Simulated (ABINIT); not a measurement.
A series of runs on BN (R3m).

```xyz
2
Lattice="1.2511 0.7223 3.3729 -1.2511 0.7223 3.3729 0.0000 -1.4447 3.3729" Properties=species:S:1:pos:R:3 pbc="T T T"
B     0.0000    0.0000   10.1155
N     0.0000    0.0000    3.3672
```

The cell and positions are those that the Materials Project relaxed with its own functionals (PBE, PBE+U or r2SCAN), kept fixed. This is not the form that BN usually takes at ambient conditions.

One G0W0 run on LDA (6×6×6 mesh, 104 bands, screening to 244.9 eV, Godby-Needs plasmon pole) corrected all points of the mesh. The rows give the lowest empty level at some of them and its correction, each set counted from its own valence top. Program: ABINIT 10.8.3.

| k point | LDA level (eV) | correction (eV) |
| --- | --- | --- |
| (0.500, 0.500, 0.000) | 4.132 | 1.754 |
| (0.500, 0.333, 0.000) | 5.032 | 1.828 |
| (-0.333, 0.333, 0.167) | 5.609 | 1.906 |
| (0.167, 0.167, 0.000) | 6.258 | 1.683 |
| (0.500, 0.333, 0.167) | 7.895 | 2.108 |
| (0.500, 0.333, 0.333) | 9.095 | 2.143 |

Fit the values against the LDA level by a straight line and predict the withheld point, (-0.333, 0.333, 0.333) (LDA level = 7.16). How good is the prediction?

Least squares: the means are x = 6.337 and y = 1.904 eV; Σ(x − x̄)(y − ȳ) = 1.422 and Σ(x − x̄)² = 17.14, so the slope is 0.083.

correction: 1.378 +0.0830 x eV, with an r.m.s. residual of 0.098 eV. It predicts 1.972 eV; the run gave 2.069 eV, a miss of +0.097 eV, 21 % of the range of the series. The form is too simple for this series.

A rigid shift has slope zero. Here the lowest empty band is stretched by 8.3 %, and over these points the correction spans 0.46 eV. The scatter about the line shows that the correction follows the character of each state, not its energy alone.

Limits: not at the basis limit.

Wall times in the study that this comes from, which may hold more runs than are used here (ABINIT, LDA, BN, 2 atoms, cutoff 36 Ha), all on 4 MPI ranks of Arm Neoverse V2, shared host:

| run | k-mesh | bands | screening cutoff | frequencies | wall time |
| --- | --- | --- | --- | --- | --- |
| SCF | 10×10×10 | – | – | – | 16 s |
| states at fixed density | 6×6×6 | 112 | – | – | 21 s |
| screening | 6×6×6 | 104 | 9 Ha | plasmon pole | 2 min |
| G0W0 self-energy | 6×6×6 | 104 | 9 Ha | plasmon pole | 15 min |

Each time is that of one step. Some steps read the files of earlier runs, which need not all be listed here.

[Paths, hosts, dates, memory and timing lines, banners, echoed tables and standing remarks are left out of the program output.]

[Logs are printed without paths, hosts, clocks, repeated set-up lines and the standing remarks that a program may print on its own settings, such as how far it seeks lower states.]

[Runs of the session that timed out or met a known fault of the program may be left out.]

[Hosts, paths, dates, database ids (printed as entryN), source tags and the programs' standing remarks are cut or masked in the printed files.]

[G0W0 gaps are taken among the corrected bands and points alone; a level outside them can change the order at an edge.]

[Where the unnamed code stands beside ABINIT at settings called matched, ABINIT's density can come from a denser mesh and the files from another edition; pairs whose starting gaps differed by over 0.03 eV were left out, so agreement reads better than it is.]
